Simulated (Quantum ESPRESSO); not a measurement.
Entries from a set of simulations; values are calculated unless marked as measured.

## AlAs (F-43m): zone-centre phonons

Symmetry: F-43m, No. 216, cubic system. The conventional cell has a = 5.636 Å, b = 5.636 Å, c = 5.636 Å, α = 90.00°, β = 90.00°, γ = 90.00°. Nearest to Al lie 4 As at 2.44 Å. As has 4 Al at 2.44 Å nearest. Farther neighbours are not listed.

```
Al As
1.0
     0.00000    2.81798    2.81798
     2.81798    0.00000    2.81798
     2.81798    2.81798    0.00000
Al As
1 1
Direct
  0.00000 0.00000 0.00000
  0.25000 0.25000 0.25000
```

```yaml
method: DFT LDA, scalar-relativistic, plane waves, GBRV ultrasoft pseudopotentials
program: Quantum ESPRESSO 7.5
settings_of_one_run: cutoff 40 Ry, 8×8×8 k-mesh, fixed occupations, response threshold 1.00e-18, field response on, q point (0, 0, 0)
notes: The field response is not converged in its k mesh. ε∞, the Born charges and what follows from them are probably not converged in the k mesh. Left out of this account: LDA with PseudoDojo NC, since its relaxed cell still carried stress; PBE with GBRV ultrasoft, since it is gradient-corrected and no frozen-mode check or second program bears its response out. What is said of the levels holds for those shown. These are harmonic frequencies at zero temperature: anharmonic shifts and linewidths and thermal expansion are left out.
space_group_after_relaxation: F-43m
volume_per_atom: 22.4 Å³
gap_on_the_k_mesh: 1.31 eV
highest_optical_zone_centre_mode_no_lo_to_term: 360.1 cm⁻¹
highest_mode_moved_by_the_lo_to_term_probably_not_converged_in_the_k_mesh: 394.0 cm⁻¹
mean_high_frequency_dielectric_constant_probably_not_converged_in_the_k_mesh: 10.1
largest_born_charge_in_size_third_of_the_trace_probably_not_converged_in_the_k_mesh: 2.20 e
mean_static_dielectric_constant_probably_not_converged_in_the_k_mesh: 12.1
imaginary_optical_modes_at_the_zone_centre_no_q_mesh_in_this_session: none
```

At the LDA level the optical modes of AlAs (F-43m) at the zone centre (no LO-TO term) lie at 360 cm⁻¹. Along the directions run, the highest mode that the macroscopic field moves lies at 394 cm⁻¹.

Wall times in the study that this comes from, which may hold more runs than are used here (LDA, AlAs, 2 atoms, cutoff 40 Ry), on shared hosts:

| program | run | k-mesh | hardware | runs | wall time |
| --- | --- | --- | --- | --- | --- |
| Quantum ESPRESSO's pw.x | SCF | 6×6×6 | 4 MPI ranks of Arm Neoverse N1 | 1 | 2.7 s |
| Quantum ESPRESSO's pw.x | cell relaxation | 8×8×8 | 4 MPI ranks of Arm Neoverse N1 | 1 | 15 s |
| Quantum ESPRESSO's pw.x | SCF | 8×8×8 | 4 MPI ranks of Arm Neoverse N1 | 1 | 4.2 s |
| Quantum ESPRESSO's ph.x | phonons by linear response | 8×8×8 | 4 MPI ranks of Arm Neoverse N1 | 1 | 43 s |
| Quantum ESPRESSO's dynmat.x | zone-centre modes, IR and Raman | 8×8×8 | 1 thread of Arm Neoverse N1 | 2 | 0.49 s each |

Each time is that of one step. Some steps read the files of earlier runs, which need not all be listed here.

[Host names and launcher messages were left out of these logs when they were recorded.]

[Logs are printed without paths, hosts, clocks, repeated set-up lines and the standing remarks that a program may print on its own settings, such as how far it seeks lower states.]

[Hosts, paths, dates, database ids (printed as entryN), source tags and the programs' standing remarks are cut or masked in the printed files.]
